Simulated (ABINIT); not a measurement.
# A GW chain in ABINIT: CuCl (Nantokite), part 2 of 3

Wanted: ground state, empty states, screening and self-energy for CuCl (Nantokite).

ABINIT 10.8.3; PBE and many-body steps on it, plane waves. Known limits of the many-body steps: not at the basis limit; d shell near the gap, gap tends to lie low; coarse k mesh.

So far. Step 2 (Ground state): The gap is direct, at Γ.

The database entry behind the starting cell differs from later determinations by our own check (0.1 to 0.3 % short, probably kX units), so it need not match the best structure at ambient conditions.

In doubt: a PseudoDojo file used here is known to give poor structures and forces, which bears on pressures, cells, forces and phonons.

## (3) Bands along the symmetry lines

Level of this step: DFT, PBE, plane waves, norm-conserving pseudopotentials (ABINIT).

The cheap functional maps the bands first; the places of the edges decide which points the dearer methods must see.

Input file run.abi:

```
acell 3*1.0 Angstrom
rprim 
  -0.000000000000 2.702850000000 2.702850000000
  2.702850000000 -0.000000000000 2.702850000000
  2.702850000000 2.702850000000 -0.000000000000
ntypat 2
znucl 29 17
natom 2
typat 1 2
xred 
  0.000000000000 0.000000000000 0.000000000000
  0.250000000000 0.250000000000 0.250000000000
pp_dirpath "pseudos"
pseudos "Cu.upf, Cl.upf"
ecut 42
iscf -2
irdden 1
kptopt 0
nkpt 50
kpt 
  0.00000000 0.00000000 0.00000000
  -0.06250000 -0.06250000 0.00000000
  -0.12500000 -0.12500000 0.00000000
  -0.18750000 -0.18750000 0.00000000
  -0.25000000 -0.25000000 0.00000000
  -0.31250000 -0.31250000 0.00000000
  -0.37500000 -0.37500000 0.00000000
  -0.43750000 -0.43750000 0.00000000
  -0.50000000 -0.50000000 0.00000000
  -0.48437500 -0.48437500 0.03125000
  -0.46875000 -0.46875000 0.06250000
  -0.45312500 -0.45312500 0.09375000
  -0.43750000 -0.43750000 0.12500000
  -0.42187500 -0.42187500 0.15625000
  -0.40625000 -0.40625000 0.18750000
  -0.39062500 -0.39062500 0.21875000
  -0.37500000 -0.37500000 0.25000000
  -0.37500000 0.00000000 0.37500000
  -0.32812500 0.00000000 0.32812500
  -0.28125000 0.00000000 0.28125000
  -0.23437500 0.00000000 0.23437500
  -0.18750000 0.00000000 0.18750000
  -0.14062500 0.00000000 0.14062500
  -0.09375000 0.00000000 0.09375000
  -0.04687500 0.00000000 0.04687500
  0.00000000 0.00000000 0.00000000
  0.00000000 0.00000000 0.06250000
  0.00000000 0.00000000 0.12500000
  0.00000000 0.00000000 0.18750000
  0.00000000 0.00000000 0.25000000
  0.00000000 0.00000000 0.31250000
  0.00000000 0.00000000 0.37500000
  0.00000000 0.00000000 0.43750000
  -0.00000000 -0.00000000 0.50000000
  -0.06250000 -0.03125000 0.46875000
  -0.12500000 -0.06250000 0.43750000
  -0.18750000 -0.09375000 0.40625000
  -0.25000000 -0.12500000 0.37500000
  -0.31250000 -0.15625000 0.34375000
  -0.37500000 -0.18750000 0.31250000
  -0.43750000 -0.21875000 0.28125000
  -0.50000000 -0.25000000 0.25000000
  -0.50000000 -0.28125000 0.21875000
  -0.50000000 -0.31250000 0.18750000
  -0.50000000 -0.34375000 0.15625000
  -0.50000000 -0.37500000 0.12500000
  -0.50000000 -0.40625000 0.09375000
  -0.50000000 -0.43750000 0.06250000
  -0.50000000 -0.46875000 0.03125000
  -0.50000000 -0.50000000 0.00000000
istwfk *1
nband 20
nbdbuf 2
tolwfr 1e-08
nstep 40
prtwf 0
prtvol 0
indata_prefix "in"
outdata_prefix "out"
tmpdata_prefix "tmp"
```

Launch:

```console
OMP_NUM_THREADS=1 mpirun -n 4 abinit run.abi > log
```

Numbers of over 12 decimals in the logs are rounded to 6 here.

What it wrote:

```text
.Version 10.8.3 of ABINIT. v10.8.2 released Aug 2026.

 Symmetries : space group F-4 3 m (#216); Bravais cF (face-center cubic)
[... echo of the input left out ...]
== DATASET  1 ==================================================================
-   mpi_nproc: 4, omp_nthreads: 1 (-1 if OMP is not activated)

--- !DatasetInfo
iteration_state: {dtset: 1, }
dimensions: {natom: 2, nkpt: 50, mband: 20, nsppol: 1, nspinor: 1, nspden: 1, mpw: 3490, }
cutoff_energies: {ecut:  42.0, pawecutdg:  -1.0, }
electrons: {nelect:   2.60000000E+01, charge:   0.00000000E+00, occopt:   1.00000000E+00, tsmear:   1.00000000E-02, }

 Real(R)+Recip(G) space primitive vectors, cartesian coordinates (Bohr,Bohr^-1):
 R(1)=  0.0000000  5.1076463  5.1076463  G(1)= -0.0978924  0.0978924  0.0978924
 R(2)=  5.1076463  0.0000000  5.1076463  G(2)=  0.0978924 -0.0978924  0.0978924
 R(3)=  5.1076463  5.1076463  0.0000000  G(3)=  0.0978924  0.0978924 -0.0978924
 Unit cell volume ucvol=  2.6649707E+02 bohr^3
 Angles (23,13,12)=  6.00000000E+01  6.00000000E+01  6.00000000E+01 degrees

 getcut: wavevector=  0.0000  0.0000  0.0000  ngfft=  45  45  45
         ecut(hartree)=     42.000   => boxcut(ratio)=   2.08798

--- Pseudopotential description ------------------------------------------------
- Cu Generated using ONCVPSP code by D. R. Hamann
- 29.00000  19.00000  171031                  znucl, zion, pspdat
12 -101130 2 -1 1492                          pspcod,pspxc,lmax,lloc,mmax
     nproj     2     2     2
  pspatm : epsatm=   21.66068635
         --- l  ekb(1:nproj) -->
             0    5.018228   -0.401224
             1   -3.482181   -0.761012
             2   -6.875193   -2.519588
 pspatm: atomic psp has been read  and splines computed

- Cl Generated using ONCVPSP code by D. R. Hamann
- 17.00000   7.00000  171031                  znucl, zion, pspdat
12 -101130 2 -1 1028                          pspcod,pspxc,lmax,lloc,mmax
     nproj     2     2     2
  pspatm : epsatm=    9.12776517
         --- l  ekb(1:nproj) -->
[...]
pspatm: atomic psp has been read  and splines computed

--------------------------------------------------------------------------------

================================================================================
 prteigrs : about to open file out_EIG
 Non-SCF case, kpt    1 (  0.00000  0.00000  0.00000), residuals and eigenvalues=
  5.62E-09  8.00E-10  3.59E-09  6.11E-09  1.57E-09  1.91E-09  1.91E-09  6.50E-09
  6.03E-09  8.37E-09  2.57E-09  5.18E-09  7.31E-09  5.71E-09  2.72E-09  4.10E-09
  7.85E-09  5.22E-09  7.80E-09  9.33E-09
 -3.9179E+00 -2.3538E+00 -2.3538E+00 -2.3538E+00 -4.6254E-01 -1.7749E-02
 -1.7749E-02 -1.7749E-02  1.0957E-01  1.0957E-01  1.6453E-01  1.6453E-01
  1.6453E-01  1.8413E-01  4.0858E-01  4.0858E-01  4.0858E-01  5.8409E-01
  5.8409E-01  6.3249E-01
 Non-SCF case, kpt    2 ( -0.06250 -0.06250  0.00000), residuals and eigenvalues=
[...]
5.8525E-01  6.4435E-01
 Non-SCF case, kpt    3 ( -0.12500 -0.12500  0.00000), residuals and eigenvalues=
[...]
4.74E-09  7.25E-09  2.94E-07  1.13E-05
[...]
5.8864E-01  6.7718E-01
[...]
Non-SCF case, kpt   49 ( -0.50000 -0.46875  0.03125), residuals and eigenvalues=
[...]
6.2830E-01  6.6041E-01
 Non-SCF case, kpt   50 ( -0.50000 -0.50000  0.00000), residuals and eigenvalues=
[...]
-2.2495E-02 -2.2495E-02  1.0489E-01  1.1354E-01  1.1655E-01  1.2390E-01
  1.2390E-01  2.9018E-01  3.2753E-01  4.8643E-01  5.6732E-01  5.6732E-01
  6.2433E-01  6.6011E-01

--- !ResultsGS
iteration_state: {dtset: 1, }
comment   : Summary of ground state results
lattice_vectors:
- [ -0.0000000,   5.1076463,   5.1076463, ]
- [  5.1076463,  -0.0000000,   5.1076463, ]
- [  5.1076463,   5.1076463,  -0.0000000, ]
lattice_lengths: [   7.22330,    7.22330,    7.22330, ]
lattice_angles: [ 60.000,  60.000,  60.000, ] # degrees, (23, 13, 12)
lattice_volume:   2.6649707E+02
convergence: {deltae:  0.000E+00, res2:  0.000E+00, residm:  9.945E-09, diffor:  0.000E+00, }
etotal    :  -2.06036882E+02
entropy   :   0.00000000E+00
fermie    :   1.64529028E-01
cartesian_stress_tensor: null
pressure_GPa: null
xred      :
- [  0.0000E+00,   0.0000E+00,   0.0000E+00, Cu]
- [  2.5000E-01,   2.5000E-01,   2.5000E-01, Cl]
cartesian_forces: null
force_length_stats: {min: null, max: null, mean: null, }

 Integrated electronic density in atomic spheres:
 ------------------------------------------------
 Atom  Sphere_radius  Integrated_density
[...]
================================================================================

 ----iterations are completed or convergence reached----

 Mean square residual over all n,k,spin=   51.024E-10; max=  99.452E-10
 reduced coordinates (array xred) for    2 atoms
       0.000000000000      0.000000000000      0.000000000000
       0.250000000000      0.250000000000      0.250000000000

 cartesian coordinates (angstrom) at end:
[...]
length scales=  1.889726125908  1.889726125908  1.889726125908 bohr
              =  1.000000000000  1.000000000000  1.000000000000 angstroms
 prteigrs : about to open file out_EIG
 Eigenvalues (hartree) for nkpt=  50  k points:
 kpt#   1, nband= 20, wtk=  1.00000, kpt=  0.0000  0.0000  0.0000 (reduced coord)
[...]
kpt#   2, nband= 20, wtk=  1.00000, kpt= -0.0625 -0.0625  0.0000 (reduced coord)
[...]
kpt#   3, nband= 20, wtk=  1.00000, kpt= -0.1250 -0.1250  0.0000 (reduced coord)
[...]
kpt#  49, nband= 20, wtk=  1.00000, kpt= -0.5000 -0.4687  0.0313 (reduced coord)
[...]
0.55967    0.56778    0.62830    0.66041
 kpt#  50, nband= 20, wtk=  1.00000, kpt= -0.5000 -0.5000  0.0000 (reduced coord)
  -3.91791   -2.35380   -2.35379   -2.35379   -0.44063   -0.07847   -0.02250   -0.02250
   0.10489    0.11354    0.11655    0.12390    0.12390    0.29018    0.32753    0.48643
   0.56732    0.56732    0.62433    0.66011

== END DATASET(S) ==============================================================
================================================================================

 -outvars: echo values of variables after computation  --------
            nband          20
             nkpt          50
          spgroup         216
 [... the other variables as echoed above ...]

 Calculation completed.
```

Elapsed: 16 s, on 4 MPI ranks of Arm Neoverse V2, shared host; peak memory 0.31 GiB.

This step gave:

| Item | Value |
| --- | --- |
| gap | 0.5333 eV |
| k of the valence top | 0, 0, 0 |
| k of the conduction bottom | 0, 0, 0 |
| least direct gap | 0.5333 eV |

The gap is 0.533 eV, as in the run before at this level.

The electronic bands at the labelled points (eV, zero at the top of the highest filled band):

```csv
point,band 10,band 11,band 12,band 13,band 14,band 15,band 16,band 17
Γ,-1.50,0.00,0.00,0.00,0.53,6.64,6.64,6.64
halfway,-1.40,-0.64,-0.60,-0.60,2.81,4.95,8.15,8.15
X,-1.39,-1.31,-1.11,-1.11,3.42,4.44,8.76,10.96
halfway,-1.42,-1.35,-1.04,-1.04,3.70,4.63,8.52,10.18
U,-1.42,-1.34,-1.03,-0.88,4.19,5.09,8.04,9.13
jump to K,-1.42,-1.34,-1.03,-0.88,4.19,5.09,8.04,9.13
halfway,-1.44,-0.92,-0.73,-0.26,2.99,5.91,6.68,7.45
Γ,-1.50,0.00,0.00,0.00,0.53,6.64,6.64,6.64
halfway,-1.50,-0.84,-0.26,-0.26,2.19,6.00,7.14,7.14
L,-1.42,-1.37,-0.57,-0.57,2.88,6.80,7.08,7.08
halfway,-1.47,-1.32,-0.90,-0.69,4.13,5.57,6.98,8.22
W,-1.59,-1.32,-1.12,-0.79,5.03,5.20,7.39,7.77
halfway,-1.52,-1.32,-1.11,-0.91,4.04,4.77,8.30,9.07
X,-1.39,-1.31,-1.11,-1.11,3.42,4.44,8.76,10.96
```

## (4) Empty states on the mesh, 4×4×4 mesh, 83 bands

The sums over transitions need many empty states on a uniform mesh; this step solves for them.

Input file run.abi:

```
acell 3*1.0 Angstrom
rprim 
  -0.000000000000 2.702850000000 2.702850000000
  2.702850000000 -0.000000000000 2.702850000000
  2.702850000000 2.702850000000 -0.000000000000
ntypat 2
znucl 29 17
natom 2
typat 1 2
xred 
  0.000000000000 0.000000000000 0.000000000000
  0.250000000000 0.250000000000 0.250000000000
pp_dirpath "pseudos"
pseudos "Cu.upf, Cl.upf"
ecut 42
ngkpt 4 4 4
nshiftk 1
shiftk 0 0 0
kptopt 1
chksymbreak 0
iscf -2
irdden 1
istwfk *1
nband 83
nbdbuf 6
tolwfr 1e-09
nstep 60
prtvol 0
indata_prefix "in"
outdata_prefix "out"
tmpdata_prefix "tmp"
```

What it wrote:

```text
.Version 10.8.3 of ABINIT. v10.8.2 released Aug 2026.

 Symmetries : space group F-4 3 m (#216); Bravais cF (face-center cubic)
[... echo of the input left out ...]
== DATASET  1 ==================================================================
-   mpi_nproc: 4, omp_nthreads: 1 (-1 if OMP is not activated)

--- !DatasetInfo
iteration_state: {dtset: 1, }
dimensions: {natom: 2, nkpt: 8, mband: 83, nsppol: 1, nspinor: 1, nspden: 1, mpw: 3490, }
cutoff_energies: {ecut:  42.0, pawecutdg:  -1.0, }
electrons: {nelect:   2.60000000E+01, charge:   0.00000000E+00, occopt:   1.00000000E+00, tsmear:   1.00000000E-02, }

 Real(R)+Recip(G) space primitive vectors, cartesian coordinates (Bohr,Bohr^-1):
 R(1)=  0.0000000  5.1076463  5.1076463  G(1)= -0.0978924  0.0978924  0.0978924
 R(2)=  5.1076463  0.0000000  5.1076463  G(2)=  0.0978924 -0.0978924  0.0978924
 R(3)=  5.1076463  5.1076463  0.0000000  G(3)=  0.0978924  0.0978924 -0.0978924
 Unit cell volume ucvol=  2.6649707E+02 bohr^3
 Angles (23,13,12)=  6.00000000E+01  6.00000000E+01  6.00000000E+01 degrees

 getcut: wavevector=  0.0000  0.0000  0.0000  ngfft=  45  45  45
         ecut(hartree)=     42.000   => boxcut(ratio)=   2.08798

--- Pseudopotential description ------------------------------------------------
- Cu Generated using ONCVPSP code by D. R. Hamann
- 29.00000  19.00000  171031                  znucl, zion, pspdat
12 -101130 2 -1 1492                          pspcod,pspxc,lmax,lloc,mmax
     nproj     2     2     2
  pspatm : epsatm=   21.66068635
         --- l  ekb(1:nproj) -->
             0    5.018228   -0.401224
             1   -3.482181   -0.761012
             2   -6.875193   -2.519588
 pspatm: atomic psp has been read  and splines computed

- Cl Generated using ONCVPSP code by D. R. Hamann
- 17.00000   7.00000  171031                  znucl, zion, pspdat
12 -101130 2 -1 1028                          pspcod,pspxc,lmax,lloc,mmax
     nproj     2     2     2
  pspatm : epsatm=    9.12776517
         --- l  ekb(1:nproj) -->
[...]
pspatm: atomic psp has been read  and splines computed

--------------------------------------------------------------------------------

================================================================================
 prteigrs : about to open file out_EIG
 Non-SCF case, kpt    1 (  0.00000  0.00000  0.00000), residuals and eigenvalues=
  4.47E-10  2.42E-10  2.29E-10  3.05E-10  3.85E-10  2.32E-10  5.00E-10  8.96E-10
  1.25E-10  9.22E-10  1.44E-10  2.18E-10  4.96E-10  7.39E-11  1.55E-10  8.48E-11
  1.44E-10  2.62E-10  4.72E-10  5.24E-11  1.08E-10  1.02E-10  1.95E-10  1.29E-10
[...]
-3.9179E+00 -2.3538E+00 -2.3538E+00 -2.3538E+00 -4.6254E-01 -1.7749E-02
 -1.7749E-02 -1.7749E-02  1.0957E-01  1.0957E-01  1.6453E-01  1.6453E-01
  1.6453E-01  1.8413E-01  4.0858E-01  4.0858E-01  4.0858E-01  5.8409E-01
[...]
2.2508E+00  2.5515E+00  2.5515E+00  2.5913E+00  2.6333E+00  2.6333E+00
  2.6333E+00  2.8301E+00  2.8301E+00  2.8301E+00  2.9421E+00  3.0717E+00
  3.0717E+00  3.0719E+00  3.0929E+00  3.0936E+00  3.1336E+00
 prteigrs : prtvol=0 or 1, do not print more k-points.

--- !ResultsGS
iteration_state: {dtset: 1, }
comment   : Summary of ground state results
lattice_vectors:
- [ -0.0000000,   5.1076463,   5.1076463, ]
- [  5.1076463,  -0.0000000,   5.1076463, ]
- [  5.1076463,   5.1076463,  -0.0000000, ]
lattice_lengths: [   7.22330,    7.22330,    7.22330, ]
lattice_angles: [ 60.000,  60.000,  60.000, ] # degrees, (23, 13, 12)
lattice_volume:   2.6649707E+02
convergence: {deltae:  0.000E+00, res2:  0.000E+00, residm:  9.867E-10, diffor:  0.000E+00, }
etotal    :  -2.06036882E+02
entropy   :   0.00000000E+00
fermie    :   1.64529028E-01
cartesian_stress_tensor: null
pressure_GPa: null
xred      :
- [  0.0000E+00,   0.0000E+00,   0.0000E+00, Cu]
- [  2.5000E-01,   2.5000E-01,   2.5000E-01, Cl]
cartesian_forces: null
force_length_stats: {min: null, max: null, mean: null, }

 Integrated electronic density in atomic spheres:
 ------------------------------------------------
 Atom  Sphere_radius  Integrated_density
[...]
================================================================================

 ----iterations are completed or convergence reached----

 Mean square residual over all n,k,spin=   33.836E-11; max=  98.670E-11
 reduced coordinates (array xred) for    2 atoms
[...]
0.250000000000      0.250000000000      0.250000000000

 cartesian coordinates (angstrom) at end:
    1      0.000000     0.000000     0.000000
    2      1.351425     1.351425     1.351425
 length scales=  1.889726125908  1.889726125908  1.889726125908 bohr
              =  1.000000000000  1.000000000000  1.000000000000 angstroms
 prteigrs : about to open file out_EIG
 Eigenvalues (hartree) for nkpt=   8  k points:
 kpt#   1, nband= 83, wtk=  0.01563, kpt=  0.0000  0.0000  0.0000 (reduced coord)
[...]
2.25085    2.25085    2.25085    2.55154    2.55154    2.59128    2.63330    2.63330
   2.63330    2.83014    2.83014    2.83014    2.94212    3.07173    3.07174    3.07185
   3.09292    3.09363    3.13357
 prteigrs : prtvol=0 or 1, do not print more k-points.

== END DATASET(S) ==============================================================
================================================================================

 -outvars: echo values of variables after computation  --------
            nband          83
             nkpt           8
          spgroup         216
 [... the other variables as echoed above ...]

 Calculation completed.
```

Elapsed: 15 s, on 4 MPI ranks; peak memory 0.3 GiB; 58 s of CPU time.

Numbers from this step:

```
gap                                                           : 0.5333 eV
k of the valence top                                          : 0, 0, 0
k of the conduction bottom                                    : 0, 0, 0
least direct gap                                              : 0.5333 eV
k points computed                                             : 8
lowest point of the top converged band, above the valence top : 70.7224 eV
```

On this mesh the gap is 0.533 eV.

## (5) Screening, 4×4×4 mesh, 77 bands, screening to 136.1 eV

The RPA dielectric matrix is built and inverted for each q.

This step: RPA screening on PBE, plane waves, norm-conserving pseudopotentials.

run.abi: that of step 4 with these lines changed.

```diff
@@ -20,10 +20,11 @@
 chksymbreak 0
-iscf -2
-irdden 1
 istwfk *1
-nband 83
-nbdbuf 6
-tolwfr 1e-09
-nstep 60
-prtvol 0
+occopt 1
+irdwfk 1
+optdriver 3
+nband 77
+ecuteps 5
+inclvkb 2
+awtr 1
+symchi 1
 indata_prefix "in"
```

What it wrote:

```text
.Version 10.8.3 of ABINIT. v10.8.2 released Aug 2026.

 Symmetries : space group F-4 3 m (#216); Bravais cF (face-center cubic)
[... echo of the input left out ...]
== DATASET  1 ==================================================================
-   mpi_nproc: 4, omp_nthreads: 1 (-1 if OMP is not activated)

--- !DatasetInfo
iteration_state: {dtset: 1, }
dimensions: {natom: 2, nkpt: 8, mband: 77, nsppol: 1, nspinor: 1, nspden: 1, mpw: 3490, }
cutoff_energies: {ecut:  42.0, pawecutdg:  -1.0, }
electrons: {nelect:   2.60000000E+01, charge:   0.00000000E+00, occopt:   1.00000000E+00, tsmear:   1.00000000E-02, }

 SCREENING: Calculation of the susceptibility and dielectric matrices

 Based on a program developped by R.W. Godby, V. Olevano, G. Onida, and L. Reining.
 Incorporated in ABINIT by V. Olevano, G.-M. Rignanese, and M. Torrent.
.Using double precision arithmetic ; gwpc =  8

[... cell and pseudopotentials left out ...]
--------------------------------------------------------------------------------

 ==== K-mesh for the wavefunctions ====
 Number of points in the irreducible wedge :     8
[... list of points left out ...]
 Together with 24 symmetry operations and time-reversal symmetry
 yields    64 points in the full Brillouin Zone.

 ==== Q-mesh for the screening function ====
 Number of points in the irreducible wedge :     8
[... list of points left out ...]
 Together with 24 symmetry operations and time-reversal symmetry
 yields    64 points in the full Brillouin Zone.

 setmesh: FFT mesh size selected  =    27x   27x   27
          total number of points  =        19683

 vcoul_init : cutoff-mode = AUXILIARY_FUNCTION
 q-points for optical limit:   1
     1)      0.000010    0.000020    0.000030

- screening: taking advantage of time-reversal symmetry
- Maximum band index for partially occupied states nbvw = 13
- Remaining bands to be divided among processors   nbcw = 64
- Number of bands treated by each node ~16

 Number of electrons calculated from density =   26.0000; Expected =   26.0000
 average of density, n =  0.097562
 r_s =    1.3475
 omega_plasma =   30.1298 [eV]

 calculating chi0 at frequencies [eV] :
  1    0.000000E+00    0.000000E+00
  2    0.000000E+00    3.012979E+01

--------------------------------------------------------------------------------
  q-point number  1        q = ( 0.000000, 0.000000, 0.000000) [r.l.u.]
--------------------------------------------------------------------------------
[... chi0 elements left out ...]
 For q-point:  0.000010 0.000020 0.000030
  dielectric constant =  15.0243
  dielectric constant without local fields =  15.4017

  Average fulfillment of the sum rule on Im[epsilon] for q-point    1 :     40.84  [%]
[... wings left out ...]
  q-point number  2        q = ( 0.250000, 0.000000, 0.000000) [r.l.u.]
--------------------------------------------------------------------------------
[... chi0 elements left out ...]
  Average fulfillment of the sum rule on Im[epsilon] for q-point    2 :     49.84  [%]

 [... 6 further q-points ...]
```

The job ended after 13 s (4 MPI ranks; peak memory 0.64 GiB).

This step gave:

* ε∞ with local fields, on this mesh, along the program's q direction: 15.02
* the same without local fields: 15.40
* plasma frequency: 30.13 eV
* plane waves in the screening matrix: 137

Local fields lower ε∞ by 2 %. On a Γ-centred mesh this coarse the value itself is usually too large, while a short band sum pulls it down.

[end of part 2 of 3]

[Paths, hosts, dates, memory and timing lines, banners, echoed tables and standing remarks are left out of the program output.]

[Logs are printed without paths, hosts, clocks, repeated set-up lines and the standing remarks that a program may print on its own settings, such as how far it seeks lower states.]

[Runs of the session that timed out or met a known fault of the program may be left out.]

[Hosts, paths, dates, database ids (printed as entryN), source tags and the programs' standing remarks are cut or masked in the printed files.]

[G0W0 gaps are taken among the corrected bands and points alone; a level outside them can change the order at an edge.]

[Where the unnamed code stands beside ABINIT at settings called matched, ABINIT's density can come from a denser mesh and the files from another edition; pairs whose starting gaps differed by over 0.03 eV were left out, so agreement reads better than it is.]
